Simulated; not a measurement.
## Collinear magnetic orders of MnAu2: cost of one run

PBEsol; plane-wave spin-polarised DFT, collinear, default PAW files, self-consistent single point. The cell holds 6 atoms.

This order needs a doubled cell of 6 atoms.

The input, input.yaml:

```yaml
crystal:
  lattice:
    - [-1.6941179184, 1.6941179184, 4.3776572986]
    - [1.6941179184, -1.6941179184, 4.3776572986]
    - [3.3882358368, 3.3882358368, -8.7553145972]
  atoms:
    - { symbol: Mn, position: [0.0, 0.0, 0.0], spin: 3.5 }
    - { symbol: Mn, position: [0.0, 0.0, 0.5], spin: -3.5 }
    - { symbol: Au, position: [0.66032778, 0.66032778, 0.0] }
    - { symbol: Au, position: [0.66032778, 0.66032778, 0.5] }
    - { symbol: Au, position: [0.33967222, 0.33967222, 0.0] }
    - { symbol: Au, position: [0.33967222, 0.33967222, 0.5] }
magnetization:
  spin_polarized: true
kpoints:
  mp_grid: { grid: [16, 16, 8] }
hamiltonian:
  xc: pbesol
scf:
  occupations: { method: fermi_dirac, width: 0.15 }
checkpoint:
  write: ground.run
  compress: false
  write_wavefunctions: false
  write_every: 100000
```

Started as:

```bash
$ dft run input.yaml --threads 4 --pin off --max-ram 8192MiB --backend cpu --events-out ev --progress --plain --runs-dir out
```

The cutoff in use is 420 eV. For reference, a run of the same kind (6 atoms, 205 k-points, 69 bands, 1,969 plane waves and two spins; 11 SCF cycles) took 56 s and 1.7 GiB on the same hardware.

In doubt: warnings of the run leave room for a lower electronic state, so energies may not be the lowest and differences between runs may mislead.

Q: Estimate wall time and peak memory on 4 threads of Arm Neoverse N1, shared host.

A cutoff of 420 eV is a sphere of radius 10.5 Å⁻¹, so a cell of 101 Å³ holds about V·G³/6π² = 1,964 plane waves. Symmetry cuts the 16×16×8 mesh from 2048 to 333 points. The run has 333 k-points, 69 bands, 1,963 plane waves and two spins. Taking the work of a cycle as k-points × spins × bands × plane waves, that is 1.6 times the reference, or 90 s at the reference's 11 cycles. The run needed 12 SCF cycles, which makes it about 98 s. One copy of the wavefunctions takes 1.3 GiB at 16 bytes a coefficient, against 0.83 GiB in the reference; grids, projectors and work arrays come on top. Measured: about 100 s, with a peak of 2.5 GiB. The estimate holds within 25 %.

[Logs and program files are shortened in this print: banners, set-up blocks, solver, clock and traceback lines can be left out without a mark of their own.]

[Logs are printed without paths, hosts, clocks, repeated set-up lines and the standing remarks that a program may print on its own settings, such as how far it seeks lower states.]

[Hosts, paths, dates, database ids (printed as entryN), source tags and the programs' standing remarks are cut or masked in the printed files.]

[Where a cell is said to come from a database of computed structures, the database is the Materials Project.]
